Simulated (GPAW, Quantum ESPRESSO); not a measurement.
The S K edge of atom 2 in NaYS2 (R-3m), with 3 Y at 2.74 Å and 3 Na at 2.91 Å (distorted octahedral, site symmetry 3m), was computed in 2 ways: full core hole (charged cell) and no core hole. Program and functional: GPAW, LDA, Gaussian full width 0.9 eV up to 4 eV, rising linearly to 3.5 eV at 25 eV; cells of 4 and 12 atoms (the run without a hole in the smaller).

Each run is counted from its own lowest empty level or Fermi level and scaled to a mean of 1 over its first 20 eV.

| E (eV) | run 1 | run 2 |
| --- | --- | --- |
| -2.0 | 0.00 | 0.00 |
| -1.5 | 0.00 | 0.00 |
| -1.0 | 0.00 | 0.00 |
| -0.5 | 0.02 | 0.04 |
| 0.0 | 0.12 | 0.20 |
| 0.5 | 0.31 | 0.44 |
| 1.0 | 0.57 | 0.69 |
| 1.5 | 0.63 | 0.66 |
| 2.0 | 0.63 | 0.84 |
| 2.5 | 0.76 | 1.02 |
| 3.0 | 0.86 | 1.30 |
| 3.5 | 1.12 | 1.60 |
| 4.0 | 1.18 | 1.34 |
| 4.5 | 1.06 | 1.47 |
| 5.0 | 1.12 | 1.70 |
| 5.5 | 1.41 | 1.72 |
| 6.0 | 1.78 | 1.77 |
| 6.5 | 1.98 | 1.68 |
| 7.0 | 1.81 | 1.41 |
| 7.5 | 1.55 | 1.13 |
| 8.0 | 1.44 | 0.98 |
| 8.5 | 1.33 | 0.88 |
| 9.0 | 1.14 | 0.77 |
| 9.5 | 0.97 | 0.71 |
| 10.0 | 0.86 | 0.71 |
| 10.5 | 0.81 | 0.75 |
| 11.0 | 0.82 | 0.83 |
| 11.5 | 0.86 | 0.93 |
| 12.0 | 0.91 | 0.96 |
| 12.5 | 0.93 | 0.91 |
| 13.0 | 0.95 | 0.85 |
| 13.5 | 0.99 | 0.86 |
| 14.0 | 1.03 | 0.92 |
| 14.5 | 1.05 | 0.99 |
| 15.0 | 1.04 | 1.03 |
| 15.5 | 1.00 | 1.02 |
| 16.0 | 0.94 | 0.95 |
| 16.5 | 0.88 | 0.86 |
| 17.0 | 0.82 | 0.77 |
| 17.5 | 0.77 | 0.72 |
| 18.0 | 0.75 | 0.72 |
| 18.5 | 0.75 | 0.77 |
| 19.0 | 0.78 | 0.83 |
| 19.5 | 0.82 | 0.88 |
| 20.0 | 0.86 | 0.91 |
| 20.5 | 0.88 | 0.92 |
| 21.0 | 0.87 | 0.90 |
| 21.5 | 0.85 | 0.86 |
| 22.0 | 0.81 | 0.83 |
| 22.5 | 0.77 | 0.82 |
| 23.0 | 0.74 | 0.82 |
| 23.5 | 0.72 | 0.85 |
| 24.0 | 0.73 | 0.90 |
| 24.5 | 0.76 | 0.97 |
| 25.0 | 0.81 | 1.05 |
| 25.5 | 0.89 | 1.12 |
| 26.0 | 0.99 | 1.18 |
| 26.5 | 1.08 | 1.21 |
| 27.0 | 1.16 | 1.22 |
| 27.5 | 1.21 | 1.19 |
| 28.0 | 1.21 | 1.14 |
| 28.5 | 1.18 | 1.07 |
| 29.0 | 1.11 | 0.99 |
| 29.5 | 1.01 | 0.91 |
| 30.0 | 0.92 | 0.84 |
| 30.5 | 0.85 | 0.80 |
| 31.0 | 0.80 | 0.77 |
| 31.5 | 0.77 | 0.77 |
| 32.0 | 0.77 | 0.78 |

Q: Which run is which?

Run 1: no core hole (area from −2 to 6 eV 5.3, main maxima 3.8 eV (1.19), 6.5 eV (1.98), 14.6 eV (1.05) and 20.7 eV (0.88)). Run 2: full core hole (charged cell) (area from −2 to 6 eV 6.9, main maxima 1.1 eV (0.70), 3.5 eV (1.60), 6.0 eV (1.77), 11.9 eV (0.96) and 15.2 eV (1.03)). With each curve scaled to its own mean, the area from −2 to 6 eV with the hole is 6.9 against 5.3, and the centre of weight from −1 to 20 eV moves by -0.4 eV: the hole pulls the absorber's empty states down.

Wall times of the underlying runs (GPAW, LDA, NaYS2, cutoff 500 eV), all on 4 MPI ranks of Arm Neoverse V1, shared host:

| run | atoms | k-mesh | spectrum's k-mesh | empty bands | core hole | wall time |
| --- | --- | --- | --- | --- | --- | --- |
| SCF | 4 | 7×7×7 | – | – | – | 73 s |
| core-level spectrum | 4 | 7×7×7 | 5×5×5 | 62 | – | 2.1 min |
| core-level spectrum | 12 | 3×3×2 | 3×3×3 | 178 | FCH | 3.4 min |

[Hosts, paths, dates, database ids (printed as entryN), source tags and the programs' standing remarks are cut or masked in the printed files.]

[Lists of maxima count a maximum above −3 eV only where it reaches 4 % of the highest in the window and stands out from its surroundings by 2 % of it (1.5 % where it reaches 55 %); shoulders and weaker maxima are passed over, and of the rest the first, up to two pre-edge ones and the few strongest are named.]

[This study's Quantum ESPRESSO runs used version 7.5.]
